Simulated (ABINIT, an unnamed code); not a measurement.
**W (Tungsten): electron-phonon coupling**

Wanted: the coupling constant λ of W (Tungsten) at ambient pressure.

Program: ABINIT 10.8.3. Level of theory: DFT PBE, scalar-relativistic, plane waves, PseudoDojo norm-conserving pseudopotentials. Results are calculated unless marked as measured.

### 1. The starting structure

The structure is cubic, space group Im-3m (No. 229). The conventional cell has a = 3.165 Å, b = 3.165 Å, c = 3.165 Å, α = 90.00°, β = 90.00°, γ = 90.00°. Nearest to W lie 8 W at 2.74 Å.

### 2. A first look

A first run with smearing and empty bands tells whether the crystal has a gap, which decides between fixed occupations and smearing later on.

File probe.abi:

```
# ground state
tolvrs 1.0d-08
prtden 1
prtwf 1

# basis, mesh and filling
ecut 31.0
ngkpt 8 8 8
nshiftk 1
shiftk 0.0 0.0 0.0
istwfk *1
occopt 7
tsmear 0.005
nband 13
nstep 100
diemac 9.0
prtebands 0
prtgsr 0

# cell and atoms
acell 3*1.0 Angstrom
rprim 
    -1.582345 1.582345 1.582345
    1.582345 -1.582345 1.582345
    1.582345 1.582345 -1.582345
ntypat 1
znucl 74
natom 1
typat 1
xred 
    0.0 0.0 0.0
pp_dirpath "./pseudo"
pseudos "W.upf"
```

The run is started by

```
OMP_NUM_THREADS=1 mpirun -n 16 abinit probe.abi > probe.log
```

Numbers of over 12 decimals in the logs are rounded to 6 here.

probe.abo, the main output file:

```text
[banners, grids, parts of the stress and lines that vanish by symmetry left out]
- input  file    -> probe.abi
- output file    -> probe.abo
- root for input  files -> probei
[...]
Symmetries : space group Im -3 m (#229); Bravais cI (body-center cubic)
[...]
mpw =         935          nfft =       19683          nkpt =          29
[...]
== DATASET  1 ==================================================================
[...]
-    --> not optimal distribution: autoparal keyword recommended in input file <--
[...]
cutoff_energies: {ecut:  31.0, pawecutdg:  -1.0, }
[...]
ETOT  1  -75.830589658955    -7.583E+01 6.805E-01 2.028E+01
 ETOT  2  -75.852077801496    -2.149E-02 1.913E-02 2.593E+00
 ETOT  3  -75.852754601828    -6.768E-04 1.448E-03 1.071E-03
 ETOT  4  -75.852755028419    -4.266E-07 2.020E-03 1.082E-05
 ETOT  5  -75.852755031243    -2.825E-09 5.555E-04 1.166E-08
 ETOT  6  -75.852755031244    -1.222E-12 6.106E-04 1.001E-10
 At SCF step    6       vres2   =  1.00E-10 < tolvrs=  1.00E-08 =>converged.
[...]
sigma(1 1)= -2.02058245E-04  sigma(3 2)=  0.00000000E+00
  sigma(2 2)= -2.02058245E-04  sigma(3 1)=  0.00000000E+00
  sigma(3 3)= -2.02058245E-04  sigma(2 1)=  0.00000000E+00
[...]
convergence: {deltae: -1.222E-12, res2:  1.001E-10, residm:  6.106E-04, diffor: null, }
etotal    :  -7.58527550E+01
[...]
sigma(1 1)= -2.02058245E-04  sigma(3 2)=  0.00000000E+00
  sigma(2 2)= -2.02058245E-04  sigma(3 1)=  0.00000000E+00
  sigma(3 3)= -2.02058245E-04  sigma(2 1)=  0.00000000E+00
[...]
- sigma(1 1)= -5.94475880E+00  sigma(3 2)=  0.00000000E+00
- sigma(2 2)= -5.94475880E+00  sigma(3 1)=  0.00000000E+00
- sigma(3 3)= -5.94475880E+00  sigma(2 1)=  0.00000000E+00
[...]
fcart     -0.0000000000E+00 -0.0000000000E+00 -0.0000000000E+00
           strten     -2.0205824464E-04 -2.0205824464E-04 -2.0205824464E-04
================================================================================

[key lines of the parts left out:]
pressure_GPa:   5.9448E+00
```

Elapsed: 2.1 s, on 16 MPI ranks of Arm Neoverse V2, shared host; 31 s of CPU time.

Numbers from this step:

```yaml
volume_per_atom: 15.85 Å³
pressure: 5.945 GPa
gap_on_the_k_mesh: 0 eV
```

No gap opens on this mesh, so smearing is kept; the printed pressure holds the stress of the finite basis too.

### 3. Relaxation

The harmonic expansion needs vanishing forces, and a free crystal bears no stress, so cell and atoms are brought to rest. Stress is more sensitive to the basis than forces are: the last 3 Ha under the cutoff are smoothed with ecutsm, and the cutoff is raised above that of the later runs.

File relax.abi:

```
# relaxation
ionmov 2
optcell 2
dilatmx 1.08
ntime 40
tolmxf 1.0d-05
tolvrs 1.0d-14
prtwf 0
prtden 0
chksymtnons 0

# basis, mesh and filling
ecut 39.0
ecutsm 3.0
ngkpt 12 12 12
nshiftk 1
shiftk 0.0 0.0 0.0
istwfk *1
occopt 7
tsmear 0.01
nband 13
nstep 100
diemac 1000000.0
prtebands 0
prtgsr 0

# cell and atoms
acell 3*1.0 Angstrom
rprim 
    -1.582345 1.582345 1.582345
    1.582345 -1.582345 1.582345
    1.582345 1.582345 -1.582345
ntypat 1
znucl 74
natom 1
typat 1
xred 
    0.0 0.0 0.0
pp_dirpath "./pseudo"
pseudos "W.upf"
```

The run is started by

```
OMP_NUM_THREADS=1 mpirun -n 16 abinit relax.abi > relax.log
```

relax.abo, the main output file:

```text
[banners, grids, parts of the stress and lines that vanish by symmetry left out]
- input  file    -> relax.abi
- output file    -> relax.abo
- root for input  files -> relaxi
[...]
Symmetries : space group Im -3 m (#229); Bravais cI (body-center cubic)
[...]
mpw =        1589          nfft =       32768          nkpt =          72
[...]
== DATASET  1 ==================================================================
[...]
cutoff_energies: {ecut:  39.0, pawecutdg:  -1.0, }
[...]
ETOT  1  -75.825648583156    -7.583E+01 5.554E-01 3.503E+01
 ETOT  2  -75.852580455610    -2.693E-02 1.407E-02 3.828E+00
 ETOT  3  -75.853195276888    -6.148E-04 4.502E-03 1.514E-03
 ETOT  4  -75.853195603594    -3.267E-07 2.033E-03 1.967E-05
 ETOT  5  -75.853195606834    -3.241E-09 6.701E-04 9.113E-08
[...]
At SCF step    8       vres2   =  8.94E-16 < tolvrs=  1.00E-14 =>converged.
[...]
sigma(1 1)= -1.96869768E-04  sigma(3 2)=  0.00000000E+00
  sigma(2 2)= -1.96869768E-04  sigma(3 1)=  0.00000000E+00
  sigma(3 3)= -1.96869768E-04  sigma(2 1)=  0.00000000E+00
[...]
convergence: {deltae: -6.821E-13, res2:  8.945E-16, residm:  5.850E-04, diffor: null, }
etotal    :  -7.58531956E+01
[...]
ETOT  1  -75.852575100151    -7.585E+01 4.978E-04 5.147E+00
[...]
At SCF step    8       vres2   =  5.91E-17 < tolvrs=  1.00E-14 =>converged.
[...]
sigma(1 1)= -8.25331503E-06  sigma(3 2)=  0.00000000E+00
  sigma(2 2)= -8.25331503E-06  sigma(3 1)=  0.00000000E+00
  sigma(3 3)= -8.25331503E-06  sigma(2 1)=  0.00000000E+00
[...]
convergence: {deltae:  7.105E-13, res2:  5.910E-17, residm:  4.759E-05, diffor: null, }
etotal    :  -7.58533885E+01
[...]
ETOT  1  -75.853387168709    -7.585E+01 2.583E-05 1.031E-02
[...]
At SCF step    7       vres2   =  5.88E-17 < tolvrs=  1.00E-14 =>converged.
[...]
sigma(1 1)= -1.78448713E-07  sigma(3 2)=  0.00000000E+00
  sigma(2 2)= -1.78448713E-07  sigma(3 1)=  0.00000000E+00
  sigma(3 3)= -1.78448713E-07  sigma(2 1)=  0.00000000E+00
[...]
convergence: {deltae: -1.037E-12, res2:  5.877E-17, residm:  5.664E-07, diffor: null, }
etotal    :  -7.58533888E+01
[...]
ETOT  1  -75.853388822334    -7.585E+01 2.994E-07 5.043E-06
[...]
ETOT  4  -75.853388823143     5.542E-13 8.399E-08 2.964E-12
 ETOT  5  -75.853388823143     3.837E-13 3.181E-07 3.406E-15
 At SCF step    5       vres2   =  3.41E-15 < tolvrs=  1.00E-14 =>converged.
[...]
sigma(1 1)= -1.92753282E-10  sigma(3 2)=  0.00000000E+00
  sigma(2 2)= -1.92753273E-10  sigma(3 1)=  0.00000000E+00
  sigma(3 3)= -1.92753282E-10  sigma(2 1)=  0.00000000E+00
[...]
convergence: {deltae:  3.837E-13, res2:  3.406E-15, residm:  3.181E-07, diffor: null, }
etotal    :  -7.58533888E+01
[...]
At Broyd/MD step   4, gradients are converged :
[...]
sigma(1 1)= -1.92753282E-10  sigma(3 2)=  0.00000000E+00
  sigma(2 2)= -1.92753273E-10  sigma(3 1)=  0.00000000E+00
  sigma(3 3)= -1.92753282E-10  sigma(2 1)=  0.00000000E+00
[...]
- sigma(1 1)= -5.67099735E-06  sigma(3 2)=  0.00000000E+00
- sigma(2 2)= -5.67099709E-06  sigma(3 1)=  0.00000000E+00
- sigma(3 3)= -5.67099735E-06  sigma(2 1)=  0.00000000E+00
[...]
fcart     -0.0000000000E+00 -0.0000000000E+00 -0.0000000000E+00
           strten     -1.9275328209E-10 -1.9275327341E-10 -1.9275328209E-10
================================================================================

[key lines of the parts left out:]
pressure_GPa:   5.6710E-06
Total energy (etotal) [Ha]= -7.58533888231430E+01
```

It took 8.2 s on 16 MPI ranks; 2.2 min of CPU time.

Step by step:

```csv
step,energy less that of the first step (eV),largest force (eV/Å),volume (Å³)
1,0.0000,0.0000,15.85
2,-0.0052,0.0000,16.13
3,-0.0053,0.0000,16.14
4,-0.0053,0.0000,16.14
```

```csv
"conventional cell, symmetrised",before,after,change
a (Å),3.165,3.184,+0.6 %
b (Å),3.165,3.184,+0.6 %
c (Å),3.165,3.184,+0.6 %
volume (Å³/atom),15.85,16.14,+1.9 %
```

The relaxed structure:

```
W
1.0
    -1.59212    1.59212    1.59212
     1.59212   -1.59212    1.59212
     1.59212    1.59212   -1.59212
W
1
Direct
  0.00000 0.00000 0.00000
```

Numbers from this step:

```
volume per atom : 16.14 Å³
pressure        : 5.67e-6 GPa
```

The volume changes by +1.9 % in this run and stands +1.9 % from the first cell.

### 4. Self-consistent run for the response

First-order wavefunctions inherit every error of the ground state, hence the very tight tolvrs. Smearing stays on, as the first look found no gap above 0.3 eV.

File gs.abi:

```
# ground state
tolvrs 1.0d-16
prtden 1
prtwf 1

# basis, mesh and filling
ecut 31.0
ngkpt 12 12 12
nshiftk 1
shiftk 0.0 0.0 0.0
istwfk *1
occopt 7
tsmear 0.01
nband 13
nstep 100
diemac 1000000.0
prtebands 0
prtgsr 0

# cell and atoms
acell 3*1.0 Angstrom
rprim 
    -1.592116235 1.592116235 1.592116235
    1.592116235 -1.592116235 1.592116235
    1.592116235 1.592116235 -1.592116235
ntypat 1
znucl 74
natom 1
typat 1
xred 
    0.0 0.0 0.0
pp_dirpath "./pseudo"
pseudos "W.upf"
```

The run is started by

```
OMP_NUM_THREADS=1 mpirun -n 16 abinit gs.abi > gs.log
```

gs.abo, the main output file:

```text
[banners, grids, parts of the stress and lines that vanish by symmetry left out]
- input  file    -> gs.abi
- output file    -> gs.abo
- root for input  files -> gsi
[...]
Symmetries : space group Im -3 m (#229); Bravais cI (body-center cubic)
[...]
mpw =         935          nfft =       27000          nkpt =          72
[...]
== DATASET  1 ==================================================================
[...]
cutoff_energies: {ecut:  31.0, pawecutdg:  -1.0, }
[...]
ETOT  1  -75.827541193838    -7.583E+01 2.628E-01 2.994E+01
 ETOT  2  -75.852619082928    -2.508E-02 1.824E-01 3.345E+00
 ETOT  3  -75.853280824326    -6.617E-04 1.693E-02 1.317E-03
 ETOT  4  -75.853281270303    -4.460E-07 2.568E-03 1.746E-05
 ETOT  5  -75.853281273823    -3.521E-09 3.981E-04 8.908E-08
 ETOT  6  -75.853281273839    -1.542E-11 6.160E-04 2.338E-11
 ETOT  7  -75.853281273838     9.237E-13 2.596E-04 1.712E-13
 ETOT  8  -75.853281273838    -8.384E-13 2.368E-04 3.882E-15
 ETOT  9  -75.853281273838     8.384E-13 1.612E-04 6.196E-18
 At SCF step    9       vres2   =  6.20E-18 < tolvrs=  1.00E-16 =>converged.
[...]
sigma(1 1)=  7.70808833E-06  sigma(3 2)=  0.00000000E+00
  sigma(2 2)=  7.70808833E-06  sigma(3 1)=  0.00000000E+00
  sigma(3 3)=  7.70808833E-06  sigma(2 1)=  0.00000000E+00
[...]
convergence: {deltae:  8.384E-13, res2:  6.196E-18, residm:  1.612E-04, diffor: null, }
etotal    :  -7.58532813E+01
[...]
sigma(1 1)=  7.70808833E-06  sigma(3 2)=  0.00000000E+00
  sigma(2 2)=  7.70808833E-06  sigma(3 1)=  0.00000000E+00
  sigma(3 3)=  7.70808833E-06  sigma(2 1)=  0.00000000E+00
[...]
- sigma(1 1)=  2.26779788E-01  sigma(3 2)=  0.00000000E+00
- sigma(2 2)=  2.26779788E-01  sigma(3 1)=  0.00000000E+00
- sigma(3 3)=  2.26779788E-01  sigma(2 1)=  0.00000000E+00
[...]
fcart     -0.0000000000E+00 -0.0000000000E+00 -0.0000000000E+00
           strten      7.7080883266E-06  7.7080883266E-06  7.7080883266E-06
================================================================================

[key lines of the parts left out:]
pressure_GPa:  -2.2678E-01
```

It took 3.5 s on 16 MPI ranks.

Numbers from this step:

* pressure: -0.2268 GPa

The cell stands at -0.23 GPa: the relaxation ran with a smoothed and higher cutoff, and the difference is a stress of the finite basis.

(Continued in part 2 of 6.)

[Host names and launcher messages were left out of these logs when they were recorded.]

[Logs are printed without paths, hosts, clocks, repeated set-up lines and the standing remarks that a program may print on its own settings, such as how far it seeks lower states.]

[Hosts, paths, dates, database ids (printed as entryN), source tags and the programs' standing remarks are cut or masked in the printed files.]
